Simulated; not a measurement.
# Levels of theory for the phonons of CuSiO3 (Pmma)

Wanted: the same phonon run on CuSiO3 (Pmma) at several levels of theory.

Calculated with an electronic-structure code; DFT PBEsol, scalar-relativistic, plane waves, PAW; PAW set soft_1, in the first sound run; inputs show where later runs differ.

## 1. Set-up

The structure is orthorhombic, space group Pmma (No. 51). Conventional cell: a = 8.958 Å, b = 2.860 Å, c = 4.918 Å, α = 90.00°, β = 90.00°, γ = 90.00°. Nearest to Si lie 4 O at 1.64 to 1.67 Å. Cu has 4 O at 1.93 Å nearest. Nearest to O lie 1 Si at 1.64 Å and 2 Cu at 1.93 Å. O has 2 Si at 1.67 Å nearest. Farther neighbours and most contacts between anions are not listed.

As a file:

```cif
data_structure
_symmetry_space_group_name_H-M 'Pmma'
_symmetry_Int_Tables_number 51
_cell_length_a 8.9581
_cell_length_b 2.8603
_cell_length_c 4.9182
_cell_angle_alpha 90.000
_cell_angle_beta 90.000
_cell_angle_gamma 90.000
_cell_volume 126.02
loop_
_atom_site_label
_atom_site_type_symbol
_atom_site_symmetry_multiplicity
_atom_site_Wyckoff_symbol
_atom_site_fract_x
_atom_site_fract_y
_atom_site_fract_z
_atom_site_occupancy
Si1 Si 2 f 0.75000 0.50000 0.87786 1
Cu1 Cu 2 c 0.50000 0.00000 0.50000 1
O1 O 4 j 0.59725 0.50000 0.69566 1
O2 O 2 e 0.25000 0.00000 0.94523 1
```

## 2. A magnetic order at the starting cell, 10 atoms

Phonons depend on the magnetic state, so simple orders are compared first, at the starting cell. This run starts ferromagnetic.

File input.yaml:

```yaml
crystal:
  lattice:
    - [8.958139, 0.0, 0.0]
    - [0.0, 2.860253, 0.0]
    - [0.0, 0.0, 4.918236]
  atoms:
    - { symbol: Si, position: [0.75, 0.5, 0.877859] }
    - { symbol: Si, position: [0.25, 0.5, 0.122141] }
    - { symbol: Cu, position: [0.5, 0.0, 0.5], spin: 1.0 }
    - { symbol: Cu, position: [0.0, 0.0, 0.5], spin: 1.0 }
    - { symbol: O, position: [0.597254, 0.5, 0.695657] }
    - { symbol: O, position: [0.402746, 0.5, 0.304343] }
    - { symbol: O, position: [0.902746, 0.5, 0.695657] }
    - { symbol: O, position: [0.097254, 0.5, 0.304343] }
    - { symbol: O, position: [0.25, 0.0, 0.945232] }
    - { symbol: O, position: [0.75, 0.0, 0.054768] }
kpoints:
  mp_grid: { grid: [4, 10, 6] }
hamiltonian:
  xc: pbesol
  pseudopotentials: { kind: paw, paw: { folder: soft_1 }, xc_functional: pbe }
scf:
  occupations: { method: gaussian, width: 0.05 }
  max_iter: 100
output:
  forces: true
  stress: true
  eigenvalues: true
  populations: true
magnetization:
  spin_polarized: true
```

Launch:

```sh
$ dft run input.yaml --threads 16 --pin off --max-ram 61440MiB --backend cuda --events-out ev --progress --plain --runs-dir out
```

Numbers of over 12 decimals in the logs are rounded to 6 here.

What it wrote:

```text
Engine: dft, aarch64-unknown-linux-gnu
Pseudopotentials: kind: paw
Pseudopotential: Si, paw, valence charge 4, recommended cutoff 420 eV (normal), soft_1/Si.paw
Pseudopotential: Cu, paw, valence charge 19, recommended cutoff 420 eV (normal), soft_1/Cu.paw
Pseudopotential: O, paw, valence charge 6, recommended cutoff 420 eV (normal), soft_1/O.paw
[...]
site symbol       q [e]    m [muB]
     0     Si      2.4002     0.0053
     1     Si      2.4002     0.0053
     2     Cu     17.8298     0.5608
     3     Cu     17.8298     0.5608
     4      O      6.8462     0.1981
     5      O      6.8462     0.1981
     6      O      6.8462     0.1981
     7      O      6.8462     0.1981
     8      O      6.7297     0.0278
     9      O      6.7297     0.0278
  spilling = 0.008485 (of n_electrons = 82.000000)
[key lines of the parts left out:]
SCF converged after 15 iterations
Magnetization: 2.0000 μB (42.0000 up, 40.0000 down)
Free energy (F): -17788.823128 eV
Fermi energy:    6.153176 eV
P = ⅓ Tr σ = -4.0122 GPa (-40.122 kbar)
```

Wall time 4.4 s (1 × NVIDIA GB200 with 16 threads of Arm Neoverse V2, shared host); peak memory 1.2 GiB; 8.2 s of CPU time.

Numbers from this step:

```yaml
magnetization: 2.000 μB
absolute_magnetization: 2.131 μB
pressure: -4.012 GPa
volume_per_atom: 12.60 Å³
gap_on_the_k_mesh: 0.3218 eV
gap_by_spin: 2.588, 0.8105 eV
direct_gap_on_mesh: 0.8226 eV
```

At this level the gap is 0.32 eV on the k-mesh of the self-consistent run, which can miss the band edges. The cell carries a net spin moment of 2.00 μB and an absolute one of 2.13 μB.

## 3. A magnetic order at the starting cell, 10 atoms (run 2)

Phonons depend on the magnetic state, so simple orders are compared first, at the starting cell. This run starts antiferromagnetic within the cell.

input.yaml: that of step 2 with these lines changed.

```diff
@@ -9,3 +9,3 @@
     - { symbol: Cu, position: [0.5, 0.0, 0.5], spin: 1.0 }
-    - { symbol: Cu, position: [0.0, 0.0, 0.5], spin: 1.0 }
+    - { symbol: Cu, position: [0.0, 0.0, 0.5], spin: -1.0 }
     - { symbol: O, position: [0.597254, 0.5, 0.695657] }
```

What it wrote:

```text
[...]
Crystal: 10 atoms, lattice volume = 126.018 Å³
Basis set: ecut = 420 eV, 2493 PW (Γ), exchange–correlation on 120×40×72 points (8 copies of the dense FFT grid, shifted against one another)
Bands: 52, of which v1, the nominal top of the filled ones, is band 41 counted from 1 (40 counted from 0)
[...]
site symbol       q [e]    m [muB]
     0     Si      2.4009    -0.0000
     1     Si      2.4009    -0.0000
     2     Cu     17.8308     0.5546
     3     Cu     17.8308    -0.5546
     4      O      6.8453     0.1928
     5      O      6.8453     0.1928
     6      O      6.8453    -0.1928
     7      O      6.8453    -0.1928
     8      O      6.7301     0.0000
     9      O      6.7301     0.0000
  spilling = 0.008477 (of n_electrons = 82.000000)
[key lines of the parts left out:]
SCF converged after 19 iterations
Magnetization: 0.0000 μB (41.0000 up, 41.0000 down)
Free energy (F): -17788.832043 eV
Fermi energy:    6.161350 eV
P = ⅓ Tr σ = -4.0387 GPa (-40.387 kbar)
```

It took 3.5 s on 1 × NVIDIA GB200 with 16 threads; peak memory 1.2 GiB.

The cell carries a net spin moment of 0.00 μB and an absolute one of 2.07 μB, so the moments cancel.

## 4. A magnetic order at the starting cell, 20 atoms

Phonons depend on the magnetic state, so simple orders are compared first, at the starting cell. This run starts antiferromagnetic, q = (0.5, 0.5, 0.5).

System of this step: CuSiO3 (Pmma). The structure is orthorhombic, space group Pmma (No. 51). The conventional cell has a = 8.958 Å, b = 2.860 Å, c = 4.918 Å, α = 90.00°, β = 90.00°, γ = 90.00°. Nearest to Si lie 4 O at 1.64 to 1.67 Å. Nearest to Cu lie 4 O at 1.93 Å. O has 1 Si at 1.64 Å and 2 Cu at 1.93 Å nearest. O has 2 Si at 1.67 Å nearest. Farther neighbours and most contacts between anions are not listed.

File input.yaml:

```yaml
crystal:
  lattice:
    - [0.0, -2.860253, -4.918236]
    - [0.0, -2.860253, 4.918236]
    - [-8.958139, -2.860253, 0.0]
  atoms:
    - { symbol: Si, position: [0.1860705, 0.0639295, 0.25] }
    - { symbol: Si, position: [0.6860705, 0.5639295, 0.25] }
    - { symbol: Si, position: [0.3139295, 0.4360705, 0.75] }
    - { symbol: Si, position: [0.8139295, 0.9360705, 0.75] }
    - { symbol: Cu, position: [0.5, 0.0, 0.5], spin: -1.0 }
    - { symbol: Cu, position: [0.0, 0.5, 0.5], spin: 1.0 }
    - { symbol: Cu, position: [0.25, 0.75, 0.0], spin: -1.0 }
    - { symbol: Cu, position: [0.75, 0.25, 0.0], spin: 1.0 }
    - { symbol: O, position: [0.2007985, 0.8964555, 0.402746] }
    - { symbol: O, position: [0.7007985, 0.3964555, 0.402746] }
    - { symbol: O, position: [0.2992015, 0.6035445, 0.597254] }
    - { symbol: O, position: [0.7992015, 0.1035445, 0.597254] }
    - { symbol: O, position: [0.3535445, 0.0492015, 0.097254] }
    - { symbol: O, position: [0.8535445, 0.5492015, 0.097254] }
    - { symbol: O, position: [0.1464555, 0.4507985, 0.902746] }
    - { symbol: O, position: [0.6464555, 0.9507985, 0.902746] }
    - { symbol: O, position: [0.152384, 0.097616, 0.75] }
    - { symbol: O, position: [0.652384, 0.597616, 0.75] }
    - { symbol: O, position: [0.847616, 0.902384, 0.25] }
    - { symbol: O, position: [0.347616, 0.402384, 0.25] }
kpoints:
  mp_grid: { grid: [6, 6, 6] }
hamiltonian:
  xc: pbesol
  pseudopotentials: { kind: paw, paw: { folder: soft_1 }, xc_functional: pbe }
scf:
  occupations: { method: gaussian, width: 0.05 }
  max_iter: 100
output:
  forces: true
  stress: true
  eigenvalues: true
  populations: true
magnetization:
  spin_polarized: true
```

What it wrote:

```text
[...]
Crystal: 20 atoms, lattice volume = 252.035 Å³
Basis set: ecut = 420 eV, 4973 PW (Γ), exchange–correlation on 80×80×128 points (8 copies of the dense FFT grid, shifted against one another)
Bands: 104, of which v1, the nominal top of the filled ones, is band 82 counted from 1 (81 counted from 0)
Symmetry: 4 space group operations
[...]
k-points: 46 of 216 (time reversal used)
[...]
Starting moments: Σ|m| = 4 μB on 4 of 20 sites
[...]
--- Löwdin populations: 20 sites ---
  site symbol       q [e]    m [muB]
     0     Si      2.4005    -0.0000
     1     Si      2.4005    -0.0000
     2     Si      2.4000    -0.0000
     3     Si      2.4000    -0.0000
     4     Cu     17.8379    -0.5385
     5     Cu     17.8379     0.5385
     6     Cu     17.8379    -0.5385
     7     Cu     17.8379     0.5385
[...]
16      O      6.7299    -0.0280
    17      O      6.7299     0.0280
    18      O      6.7304     0.0000
    19      O      6.7304     0.0000
  spilling = 0.008456 (of n_electrons = 164.000000)
[key lines of the parts left out:]
SCF converged after 14 iterations
```

Wall time 3.4 s (1 × NVIDIA GB200 with 16 threads); peak memory 1.4 GiB.

At this level the gap is 0.88 eV on the k-mesh of the self-consistent run, which can miss the band edges. The cell carries a net spin moment of 0.00 μB and an absolute one of 3.49 μB, so the moments cancel.

## 5. A magnetic order at the starting cell, 20 atoms (run 2)

Phonons depend on the magnetic state, so simple orders are compared first, at the starting cell. This run starts antiferromagnetic, q = (0, 0, 0.5).

File input.yaml:

```yaml
crystal:
  lattice:
    - [0.0, -2.860253, 0.0]
    - [-8.958139, 0.0, 0.0]
    - [0.0, 0.0, -9.836472]
  atoms:
    - { symbol: Si, position: [0.5, 0.25, 0.0610705] }
    - { symbol: Si, position: [0.5, 0.25, 0.5610705] }
    - { symbol: Si, position: [0.5, 0.75, 0.4389295] }
    - { symbol: Si, position: [0.5, 0.75, 0.9389295] }
    - { symbol: Cu, position: [0.0, 0.5, 0.25], spin: -1.0 }
    - { symbol: Cu, position: [0.0, 0.5, 0.75], spin: 1.0 }
    - { symbol: Cu, position: [0.0, 0.0, 0.25], spin: -1.0 }
    - { symbol: Cu, position: [0.0, 0.0, 0.75], spin: 1.0 }
    - { symbol: O, position: [0.5, 0.402746, 0.1521715] }
    - { symbol: O, position: [0.5, 0.402746, 0.6521715] }
    - { symbol: O, position: [0.5, 0.597254, 0.3478285] }
    - { symbol: O, position: [0.5, 0.597254, 0.8478285] }
    - { symbol: O, position: [0.5, 0.097254, 0.1521715] }
    - { symbol: O, position: [0.5, 0.097254, 0.6521715] }
    - { symbol: O, position: [0.5, 0.902746, 0.3478285] }
    - { symbol: O, position: [0.5, 0.902746, 0.8478285] }
    - { symbol: O, position: [0.0, 0.75, 0.027384] }
    - { symbol: O, position: [0.0, 0.75, 0.527384] }
    - { symbol: O, position: [0.0, 0.25, 0.472616] }
    - { symbol: O, position: [0.0, 0.25, 0.972616] }
kpoints:
  mp_grid: { grid: [10, 4, 4] }
hamiltonian:
  xc: pbesol
  pseudopotentials: { kind: paw, paw: { folder: soft_1 }, xc_functional: pbe }
scf:
  occupations: { method: gaussian, width: 0.05 }
  max_iter: 100
output:
  forces: true
  stress: true
  eigenvalues: true
  populations: true
magnetization:
  spin_polarized: true
```

What it wrote:

```text
[...]
Crystal: 20 atoms, lattice volume = 252.035 Å³
Basis set: ecut = 420 eV, 4933 PW (Γ), exchange–correlation on 40×120×144 points (8 copies of the dense FFT grid, shifted against one another)
Bands: 104, of which v1, the nominal top of the filled ones, is band 82 counted from 1 (81 counted from 0)
Symmetry: 8 space group operations
[...]
k-points: 54 of 160
[...]
Starting moments: Σ|m| = 4 μB on 4 of 20 sites
[...]
--- Löwdin populations: 20 sites ---
  site symbol       q [e]    m [muB]
     0     Si      2.4002    -0.0060
     1     Si      2.4002     0.0060
     2     Si      2.4002    -0.0060
     3     Si      2.4002     0.0060
     4     Cu     17.8298    -0.5598
     5     Cu     17.8298     0.5598
     6     Cu     17.8298    -0.5598
     7     Cu     17.8298     0.5598
[...]
16      O      6.7297     0.0288
    17      O      6.7297    -0.0288
    18      O      6.7297     0.0288
    19      O      6.7297    -0.0288
  spilling = 0.008485 (of n_electrons = 164.000000)
[key lines of the parts left out:]
SCF converged after 17 iterations
```

Run time: 3.5 s. Hardware: 1 × NVIDIA GB200 with 16 threads; peak memory 1.3 GiB; 21 s of CPU time.

The cell carries a net spin moment of 0.00 μB and an absolute one of 4.27 μB, so the moments cancel.

## 6. A magnetic order at the starting cell, 20 atoms (run 3)

Phonons depend on the magnetic state, so simple orders are compared first, at the starting cell. This run starts antiferromagnetic, q = (0.5, 0.5, 0).

File input.yaml:

```yaml
crystal:
  lattice:
    - [0.0, 0.0, -4.918236]
    - [0.0, -5.720506, 0.0]
    - [-8.958139, -2.860253, 0.0]
  atoms:
    - { symbol: Si, position: [0.122141, 0.625, 0.25] }
    - { symbol: Si, position: [0.122141, 0.125, 0.25] }
    - { symbol: Si, position: [0.877859, 0.375, 0.75] }
    - { symbol: Si, position: [0.877859, 0.875, 0.75] }
    - { symbol: Cu, position: [0.5, 0.75, 0.5], spin: -1.0 }
    - { symbol: Cu, position: [0.5, 0.25, 0.5], spin: 1.0 }
    - { symbol: Cu, position: [0.5, 0.5, 0.0], spin: -1.0 }
    - { symbol: Cu, position: [0.5, 0.0, 0.0], spin: 1.0 }
    - { symbol: O, position: [0.304343, 0.548627, 0.402746] }
    - { symbol: O, position: [0.304343, 0.048627, 0.402746] }
    - { symbol: O, position: [0.695657, 0.451373, 0.597254] }
    - { symbol: O, position: [0.695657, 0.951373, 0.597254] }
    - { symbol: O, position: [0.304343, 0.701373, 0.097254] }
    - { symbol: O, position: [0.304343, 0.201373, 0.097254] }
    - { symbol: O, position: [0.695657, 0.298627, 0.902746] }
    - { symbol: O, position: [0.695657, 0.798627, 0.902746] }
    - { symbol: O, position: [0.054768, 0.625, 0.75] }
    - { symbol: O, position: [0.054768, 0.125, 0.75] }
    - { symbol: O, position: [0.945232, 0.875, 0.25] }
    - { symbol: O, position: [0.945232, 0.375, 0.25] }
kpoints:
  mp_grid: { grid: [6, 6, 6] }
hamiltonian:
  xc: pbesol
  pseudopotentials: { kind: paw, paw: { folder: soft_1 }, xc_functional: pbe }
scf:
  occupations: { method: gaussian, width: 0.05 }
  max_iter: 100
output:
  forces: true
  stress: true
  eigenvalues: true
  populations: true
magnetization:
  spin_polarized: true
```

What it wrote:

```text
[...]
Crystal: 20 atoms, lattice volume = 252.035 Å³
Basis set: ecut = 420 eV, 4961 PW (Γ), exchange–correlation on 72×80×128 points (8 copies of the dense FFT grid, shifted against one another)
Bands: 104, of which v1, the nominal top of the filled ones, is band 82 counted from 1 (81 counted from 0)
Symmetry: 4 space group operations
[...]
k-points: 52 of 216 (time reversal used)
[...]
Starting moments: Σ|m| = 4 μB on 4 of 20 sites
[...]
--- Löwdin populations: 20 sites ---
  site symbol       q [e]    m [muB]
     0     Si      2.4005    -0.0000
     1     Si      2.4005    -0.0000
     2     Si      2.4000    -0.0000
     3     Si      2.4000    -0.0000
     4     Cu     17.8379    -0.5384
     5     Cu     17.8379     0.5384
     6     Cu     17.8379    -0.5384
     7     Cu     17.8379     0.5384
[...]
16      O      6.7300     0.0285
    17      O      6.7300    -0.0285
    18      O      6.7303    -0.0000
    19      O      6.7303    -0.0000
  spilling = 0.008456 (of n_electrons = 164.000000)
[key lines of the parts left out:]
SCF converged after 15 iterations
```

The job ended after 3.8 s (1 × NVIDIA GB200 with 16 threads; peak memory 1.4 GiB; 26 s of CPU time).

The cell carries a net spin moment of 0.00 μB and an absolute one of 3.49 μB, so the moments cancel.

## 7. The series together

Times are for 1 × NVIDIA GB200 with 16 threads of Arm Neoverse V2, shared host. The runs compared:

| no. | k-mesh | magnetization (μB) | absolute magnetization (μB) | pressure (GPa) | gap on the k-mesh (eV) | direct gap on mesh (eV) | time | memory (GiB) |
| --- | --- | --- | --- | --- | --- | --- | --- | --- |
| 1 | 4×10×6 | 2.000 | 2.131 | -4.012 | 0.3218 | 0.8226 | 4.4 s | 1.2 |
| 2 | 4×10×6 | 0 | 2.074 | -4.039 | 0.5491 | 1.094 | 3.5 s | 1.2 |
| 3 | 6×6×6 | 0 | 3.490 | -3.658 | 0.8829 | 0.9538 | 3.4 s | 1.4 |
| 4 | 10×4×4 | 3.55e-12 | 4.267 | -4.011 | 0.3490 | 0.8432 | 3.5 s | 1.3 |
| 5 | 6×6×6 | 0 | 3.492 | -3.658 | 0.8798 | 0.9569 | 3.8 s | 1.4 |

## 8. The orders compared

An antiferromagnetic start is carried into the relaxation if it ends more than 3 meV per atom below the ferromagnetic start.

Numbers from this step:

```yaml
start_carried_on: antiferromagnetic, q = (0.5, 0.5, 0.5)
```

Orders, by row:

| starting order | atoms | energy from the first start (meV/atom) | largest moment (μB) | gap on mesh (eV) | net moment of the cell (μB) | order kept |
| --- | --- | --- | --- | --- | --- | --- |
| ferromagnetic | 10 | 0 | 0.65 | 0.32 | 2 | yes |
| antiferromagnetic within the cell | 10 | -0.9 | 0.64 | 0.55 | 0 | yes |
| antiferromagnetic, q = (0.5, 0.5, 0.5) | 20 | -4.6 | 0.62 | 0.88 | 0 | yes |
| antiferromagnetic, q = (0, 0, 0.5) | 20 | 0.1 | 0.65 | 0.35 | 0 | yes |
| antiferromagnetic, q = (0.5, 0.5, 0) | 20 | -4.6 | 0.62 | 0.88 | 0 | yes |

The start carried on is the antiferromagnetic, q = (0.5, 0.5, 0.5) one.

[end of part 1 of 4]

[Logs are printed without paths, hosts, clocks, repeated set-up lines and the standing remarks that a program may print on its own settings, such as how far it seeks lower states.]

[Hosts, paths, dates, database ids (printed as entryN), source tags and the programs' standing remarks are cut or masked in the printed files.]
